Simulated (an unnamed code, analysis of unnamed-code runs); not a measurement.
# The self-interstitial F_i (4-fold void) in KPF6 (R-3) at charge 0, part 2 of 2

One charge state (0) of a self-interstitial in KPF6 (R-3), run in a cell of 64 host atoms with 1 F put in.

unnamed code; plane-wave PAW DFT, PBEsol; relaxation and single points of a defect supercell.

So far: The starting structure; Relaxing the atoms, PBEsol.

**2. Relaxing the atoms, PBEsol (continued)**

Level of this step: plane-wave PAW DFT, PBEsol; relaxation of all atoms of a defect supercell; PAW set soft_1 (unnamed code).

The steps of the relaxation (22 of 52):

```csv
step,energy less that of the first step (eV),largest force component (eV/Å)
1,0.0000,5.3818
3,-3.2273,0.8077
6,-3.3941,0.4965
8,-3.5106,0.1324
11,-3.5200,0.0664
13,-3.5186,0.0981
16,-3.5231,0.0148
18,-3.5234,0.0175
20,-3.5235,0.0169
23,-3.5236,0.0183
25,-3.5238,0.0346
28,-3.5244,0.0394
30,-3.5277,0.1094
33,-3.5397,0.0832
35,-3.5606,0.1580
37,-3.6128,0.3648
40,-3.6661,0.1968
42,-3.6760,0.0438
45,-3.6793,0.0519
47,-3.6800,0.0278
50,-3.6804,0.0227
52,-3.6806,0.0072
```

Relaxation steps 6, 13, 21 were tried and not accepted.

The atoms that moved most (Å, from the sites as typed, ahead of the random displacement, the mean shift of all atoms taken out):

```csv
atom,dx,dy,dz,length
F65,-0.143,-0.985,-0.242,1.024
F5,0.219,0.166,0.594,0.654
F40,-0.212,-0.140,-0.589,0.641
F47,0.168,0.118,-0.302,0.365
F54,0.158,0.109,-0.306,0.361
F11,-0.162,-0.089,0.309,0.361
F20,-0.151,-0.079,0.312,0.355
F55,0.255,0.192,0.057,0.324
```

The largest force component ends at 0.0072 eV/Å, within the tolerance of 0.01 eV/Å. The energy fell by 3.68 eV, counted from the randomly displaced start.

Neighbours of F65 at the end:

```csv
atom,distance (Å)
F40,2.072
F5,2.075
K1,2.555
K33,2.555
F38,2.787
F4,2.788
F3,2.845
F39,2.846
```

**3. Single point on the relaxed structure**

This run also reports how far each state near the gap is spread, and the spin density at the nuclei.

q0_M1.point/input.yaml

```yaml
crystal:
  checkpoint: "../q0_M1.relax_smeared.run"
  host: checkpoint
basis:
  ecutwfc: 420
  xc_grid: 2
hamiltonian:
  xc: pbesol
  pseudopotentials: { kind: paw, paw: { folder: soft_1 }, xc_functional: pbe }
kpoints:
  mp_grid: { grid: [1, 1, 1] }
magnetization:
  spin_polarized: true
  initial_magnetization: 1
  spin_locking: { lock_magnetization: hard }
scf:
  occupations: { method: fermi_dirac, width: 0.01 }
  max_iter: 60
output:
  forces: true
  eigenvalues: true
  charged_corrections:
    epsilon: [1.89, 1.89, 1.92]
    static_epsilon: [7.5, 7.5, 5.15]
    defect_position: [0.06674, 0.29668, 0.188076]
  eigenstates: { localisation: true }
  populations: true
  efg: {}
  band_densities: [{ bands: [v1, v1] }, { bands: [c1, c1] }]
  write_density: true
  write_potential: true
  volumetric_format: npy
checkpoint:
  read: "../q0_M1.relax_smeared.run"
  write: "../q0_M1.point.run"
  compress: false
  write_wavefunctions: false
  write_every: 100000
```

The run is started by

```sh
dft run input.yaml --threads 4 --pin off --max-ram 11304MiB --backend cpu --events-out ev --progress --plain --runs-dir out
```

Numbers of over 12 decimals in the logs are rounded to 6 here.

Log:

```text
[...]
crystal.checkpoint: the structure is that of <dir>, a `relax` run, at its step 52: its result, under pbesol at a charge of 0 e; 65 atoms read, 0 with a starting moment; crystal.structure_sha256 for this input is
[...]
Crystal: 65 atoms, lattice volume = 870.512 Å³
Basis set: ecut = 420 eV, 16965 PW (Γ), exchange–correlation on 144×144×144 points (8 copies of the dense FFT grid, shifted against one another)
Bands: 293, of which v1, the nominal top of the filled ones, is band 228 counted from 1 (227 counted from 0)
Symmetry: 1 space group operations
[...]
k-points: 1
[...]
Stability of the state it starts from, as read at its close in the collinear treatment: not read negative (Ritz values of 1 − χ₀K, real part plus size of imaginary part, from 0.94 to 1.0, by its mixing steps under no symmetry); [...]
Starting moments: Σ|m| = 1 μB on 65 of 65 sites; this step starts from the density that it was given
[...]
SCF iter   1: F=—  HF=-57314.110468 eV  |F-HF|=—  |Δ(HF+E_count)|=         —  Δρ=6.37e-7 (↑4.47e-7 ↓6.37e-7)  dr2=7.50e-9  dr2_m=4.18e-10  M=1.000 μB ∫|m|=1.087 μB  β_m=0.30  ethr=5.23e-12  ⟨swp⟩=5.0  Hψ=1426  notcnv=0
[...]
SCF iter   2: F=-57314.110468 eV  HF=-57314.110468 eV  |F-HF|=3.16e-9  |Δ(HF+E_count)|=   1.61e-9  Δρ=3.42e-7 (↑3.05e-7 ↓3.42e-7)  dr2=3.44e-9  dr2_m=1.30e-10  M=1.000 μB ∫|m|=1.087 μB  ethr=1.65e-12  ⟨swp⟩=8.0  Hψ=2908  notcnv=0
SCF 1 converged in 2 iterations: F = -57314.110468 eV  dr2 = 3.44e-9
[...]
SCF converged after 2 iterations
[...]
Magnetization: 1.0000 μB (228.0000 up, 227.0000 down)
Absolute magnetization: 1.0886 μB (∫|ρ↑−ρ↓|, with the PAW one-centre terms)
[...]
Per-site moments (μB) at R_I (Å): [(-0.00064036, 1.053821), (-8.50559469177094e-5, 0.664426), (0.000139871, 0.668487), [... 62 left out ...]
Free energy (F): -57314.110468 eV
[...]
Internal energy: -57314.110468 eV  (E = F + TS)
E sigma→0 (E₀):  -57314.110468 eV
Fermi energy:    1.438940 (↑ 4.223332, ↓ 1.438940) eV
[...]
--- Forces (eV/Å), atoms counted from 1 ---
  atom   1  K      0.00053816    -0.00099036    -0.00036425
  atom   2  P     -0.00620990    -0.00605923    -0.00278067
  atom   3  F     -0.00074373    -0.00074729     0.00246735
  [... 1 atom left out ...]
  atom   5  F     -0.00046630     0.00071744     0.00081017
  [... 6 atoms left out ...]
  atom  12  F      0.00418203     0.00003994     0.00142455
  [... 5 atoms left out ...]
  atom  18  P      0.00298677     0.00044640    -0.00475745
  atom  19  F     -0.00079449     0.00241232    -0.00075006
  [... 18 atoms left out ...]
  atom  38  F     -0.00070633     0.00159774     0.00235350
  [... 1 atom left out ...]
  atom  40  F      0.00126738     0.00408479     0.00087778
  [... 24 atoms left out ...]
  atom  65  F      0.00012189    -0.00167291     0.00085135
  max |Σ_I F_I| component: 3.81e-5 eV/Å
--- PAW observables at the nuclei: V_zz in 10²¹ V/m², potentials from the cell's mean, atoms counted from 1 ---
  atom   1  K  V_zz =    -1.755354   η = 0.0863   by run symmetry: allowed
            electrostatic potential = -2063.817614 V   contact ρ = 34983.511246 e/Å³   contact ρ_s (e/Å³): all electrons -0.026883, valence -0.026922
  atom   2  P  V_zz =    +0.339231   η = 0.4630   by run symmetry: allowed
[...]
atom   3  F  V_zz =   +19.111038   η = 0.0876   by run symmetry: allowed
[...]
atom   5  F  V_zz =   +17.728996   η = 0.4793   by run symmetry: allowed
[...]
atom  12  F  V_zz =   +19.065729   η = 0.0593   by run symmetry: allowed
[...]
atom  18  P  V_zz =    +0.234775   η = 0.5726   by run symmetry: allowed
[...]
atom  19  F  V_zz =   +19.074416   η = 0.0698   by run symmetry: allowed
[...]
atom  38  F  V_zz =   +19.111419   η = 0.0887   by run symmetry: allowed
[...]
atom  40  F  V_zz =   +17.698222   η = 0.4873   by run symmetry: allowed
[...]
atom  65  F  V_zz =   +36.240973   η = 0.1159   by run symmetry: allowed
[...]
--- Band table (eV) ---
[...]
--- Löwdin populations: 65 sites ---
  site symbol       q [e]    m [muB]
     0      K      8.1640    -0.0009
     1      P      2.6338    -0.0016
     2      F      7.4510     0.0003
  [... 1 atom left out ...]
     4      F      7.3649     0.1297
  [... 6 atoms left out ...]
    11      F      7.4457    -0.0004
  [... 5 atoms left out ...]
    17      P      2.6368    -0.0001
    18      F      7.4481    -0.0005
  [... 18 atoms left out ...]
    37      F      7.4510     0.0002
  [... 1 atom left out ...]
    39      F      7.3639     0.1316
  [... 24 atoms left out ...]
    64      F      7.2383     0.7052
  spilling = 0.008304 (of n_electrons = 455.000000)
--- Band densities, each state counted as filled ---
  window                                       electrons  max residual (eV)  cut levels
  bands: [v1, v1]                    1.000000 + 1.000000             4.0e-5           0
  bands: [c1, c1]                    1.000000 + 1.000000             1.7e-5           0
```

The job ended after 18 s (4 threads of Arm Neoverse V2, shared host; peak memory 1.5 GiB; 54 s of CPU time).

States next to the filling edge at the first k-point, on the run's own zero (eigenstates.tsv). The participation number counts the atoms that a state is spread over, of 65; bands count from 0.

```csv
spin,band,energy (eV),occupation,participation,largest share on,share
down,221,0.383,1.00,15.1,F3,0.09
down,222,0.399,1.00,11.7,F65,0.21
down,223,0.407,1.00,35.0,F53,0.05
down,224,0.495,1.00,15.3,F3,0.10
down,225,0.583,1.00,26.2,F27,0.06
down,226,0.761,1.00,1.6,F65,0.78
down,227,2.117,0.00,2.1,F65,0.67
down,228,7.873,0.00,62.9,P34,0.02
down,229,9.412,0.00,27.2,P58,0.07
down,230,9.491,0.00,46.4,P34,0.05
down,231,9.513,0.00,21.9,P50,0.11
up,222,0.379,1.00,18.9,F21,0.08
up,223,0.381,1.00,15.1,F39,0.11
up,224,0.405,1.00,36.2,F53,0.04
up,225,0.477,1.00,18.6,F63,0.08
up,226,0.520,1.00,10.0,F65,0.19
up,227,0.578,1.00,26.0,F27,0.06
up,228,7.869,0.00,63.0,P34,0.02
up,229,9.396,0.00,27.0,P2,0.08
up,230,9.485,0.00,46.4,P34,0.05
up,231,9.513,0.00,22.0,P50,0.11
up,232,9.635,0.00,26.0,P58,0.08
```

Under PBEsol at the zone centre alone, the highest filled state is spin down, spread over 2 of 65 atoms, and the lowest empty one, 1.36 eV above it, is spin down, spread over 2 of 65 atoms.

Löwdin populations of the atoms near the centre, and their excess over far atoms of the same element, which can also hold differences between inequivalent host sites (the log counts sites from 0):

```csv
atom,distance from the centre (Å),electrons,excess
F65,1.02,7.238,-0.217
F3,1.94,7.451,-0.004
K1,2.05,8.164,0.004
F5,2.21,7.365,-0.090
F40,2.41,7.364,-0.091
F38,2.46,7.451,-0.004
F12,2.49,7.446,-0.010
P18,2.99,2.637,0.000
```

The largest moments in the atoms' spheres: F65 0.67, F40 0.13, F5 0.12, F54 0.01, F20 0.01, F47 0.01 μB.

Isotropic hyperfine couplings from the contact spin densities (Fermi contact term with core polarisation, no dipolar part), the largest:

```csv
atom,isotope,distance from the centre (Å),contact spin density (e/Å³),A (MHz)
F40,19F,2.41,0.542,337.8
F5,19F,2.21,0.537,335.0
F65,19F,1.02,0.152,94.9
F54,19F,4.45,0.0102,6.3
F20,19F,4.11,0.00989,6.2
P2,31P,3.23,-0.0216,-5.8
P26,31P,3.63,-0.0209,-5.6
F12,19F,2.49,-0.00723,-4.5
F46,19F,3.79,-0.00713,-4.4
F11,19F,4.45,0.00656,4.1
```

Spin density in the ac plane at fractional y = 0.297, through the centre, with atoms of K and F within 0.45 Å of it.

Ten even steps from '_' (-0.06 × 1e-1 e/Å³) to '@' (9.30 × 1e-1 e/Å³), each cell a mean:
```
______________________________________________________
______________________________________________________
______________________________________________________
______________________________________________________
______________________________________________________
______________________________________________________
______________________________________________________
______________________________________________________
______________________________________________________
______________________________________________________
______________________________________________________
______________________________________________________
______________________________________________________
______________________________________________________
______________________________________________________
______________________________________________________
++--________________________________________________..
@@==________________________________________________::
..____________________________________________________
______________________________________________________
______________________________________________________
______________________________________________________
______________________________________________________
______________________________________________________
```
Columns run along a (9.7 Å), rows up along c (9.7 Å). Atoms in or near the plane, at fractional coordinates: K at (0.25, 0.75), K at (0.74, 0.25), F at (0.00, 0.25).

Valence density in the ac plane at fractional y = 0.297, through the centre, with atoms of K and F within 0.45 Å of it. It is the smooth field of the valence electrons, not physical close to the nuclei.

Values in e/Å³, 13 rows by 16 columns, each cell a mean:
```
0.1 0.1 0.0 0.0 0.0 0.2 0.2 0.1 0.1 0.1 0.0 0.0 0.1 0.2 0.2 0.1
0.4 0.2 0.0 0.1 0.2 0.1 0.0 0.2 0.4 0.2 0.0 0.1 0.2 0.1 0.1 0.1
0.2 0.1 0.2 1.3 2.3 0.8 0.1 0.1 0.2 0.1 0.1 1.1 2.1 0.8 0.1 0.1
0.0 0.0 0.3 1.9 2.6 0.7 0.1 0.0 0.0 0.0 0.2 1.3 2.0 0.6 0.1 0.0
0.0 0.0 0.1 0.3 0.3 0.1 0.0 0.0 0.0 0.0 0.0 0.2 0.2 0.1 0.0 0.0
0.0 0.0 0.0 0.0 0.0 0.2 0.4 0.1 0.0 0.0 0.0 0.0 0.0 0.1 0.5 0.3
0.0 0.0 0.0 0.0 0.1 0.4 0.4 0.1 0.0 0.0 0.0 0.0 0.0 0.2 0.8 0.3
0.1 0.1 0.0 0.0 0.0 0.1 0.1 0.1 0.3 0.2 0.0 0.0 0.1 0.1 0.1 0.1
0.5 0.2 0.1 0.2 0.7 0.4 0.1 0.2 0.5 0.2 0.1 0.8 1.1 0.3 0.1 0.2
3.2 0.6 0.1 1.2 2.7 1.3 0.1 0.1 0.1 0.1 0.5 2.6 2.9 0.7 0.2 1.6
0.7 0.1 0.1 0.6 1.1 0.4 0.1 0.0 0.0 0.0 0.2 0.9 0.8 0.2 0.1 0.5
0.0 0.0 0.0 0.0 0.1 0.1 0.1 0.1 0.0 0.0 0.0 0.0 0.0 0.1 0.1 0.1
0.0 0.0 0.0 0.0 0.1 0.4 0.5 0.1 0.0 0.0 0.0 0.0 0.1 0.4 0.5 0.1
```
Columns run along a (9.7 Å), rows up along c (9.7 Å). Atoms in or near the plane, at fractional coordinates: K at (0.25, 0.75), K at (0.74, 0.25), F at (0.00, 0.25).

Electrostatic potential energy in the ac plane at fractional y = 0.297, through the centre, with atoms of K and F within 0.45 Å of it. With pseudopotentials it is smooth inside the atoms' cores, unlike the true potential.

Ten even steps from '0' (-28 eV) to '9' (10 eV), each cell a mean:
```
999999999999999999999999999
999999999999999999999999999
999999888999999999998889999
999998666889999999876578999
999985102689999998741147899
999872000589999998610037899
999872002689999998620158999
999986446899999998865688999
999988888999999999988899999
999999999999999999999999999
999999999989999999999999889
999999999889999999999998679
999999999999999999999999899
999999999999999999999999999
999999988999998999988889999
999998766789998999864578999
358987412589999998510158997
028985100479999997300048982
369985101589999997400268995
999987546899999998755689999
999998888999999999888899999
999999999999999999999999999
999999999989999999999999999
999999999989999999999998899
```
Columns run along a (9.7 Å; values clipped at the 3rd and 97th percentile), rows up along c (9.7 Å). Atoms in or near the plane, at fractional coordinates: K at (0.25, 0.75), K at (0.74, 0.25), F at (0.00, 0.25).

**4. Summary of results**

```yaml
charge: 0
total_moment: 1.00 μB, locked in the input
energy_gained_in_the_first_finished_relaxation_of_this_state_as_set_up: 3.68 eV, from the start as set up
largest_displacement_from_the_places_given_at_the_start: 1.02 Å
neighbours_of_f65: F 2.07, F 2.08, K 2.55, K 2.55, F 2.79, F 2.79, F 2.84, F 2.85 Å
highest_filled_state_at_the_first_k_point: spin down, spread over 2 of 65 atoms
lowest_empty_state_at_the_first_k_point: 1.36 eV above it, spin down, spread over 2 of 65 atoms
largest_moment_in_an_atom_s_sphere: 0.67 μB on F65
largest_contact_hyperfine_coupling: 338 MHz (19F, F40)
```

**Reading.** At charge 0 the cell relaxes by 3.68 eV from its start (a figure that depends in part on that start) in its first finished relaxation; after the last one (PBEsol) atoms stand up to 1.02 Å from the places given at the start; at the first k-point the highest filled state is spread over 2 of 65 atoms and the lowest empty one lies 1.36 eV above it. The energy fell by 3.681 eV from the randomly displaced start; against the sites as typed, F65 ends farthest off, by 1.02 Å, once the mean shift is taken out. F65 ends 1.02 Å from where it was put, so the defect's name tells the start alone. What this leaves open: sampling at the zone centre alone can move energies of charged and open-shell states by tenths of an eV or more in cells of this size; PBEsol makes the gap too small and tends to spread out bound carriers.

[Logs are printed without paths, hosts, clocks, repeated set-up lines and the standing remarks that a program may print on its own settings, such as how far it seeks lower states.]

[Hosts, paths, dates, database ids (printed as entryN), source tags and the programs' standing remarks are cut or masked in the printed files.]

[A defect's name tells the site on which it was built; relaxed atoms can leave that site.]

[For some hosts the program warned that the k-mesh of the response run may be too coarse for force constants and the static dielectric constant; such warnings are not shown here.]
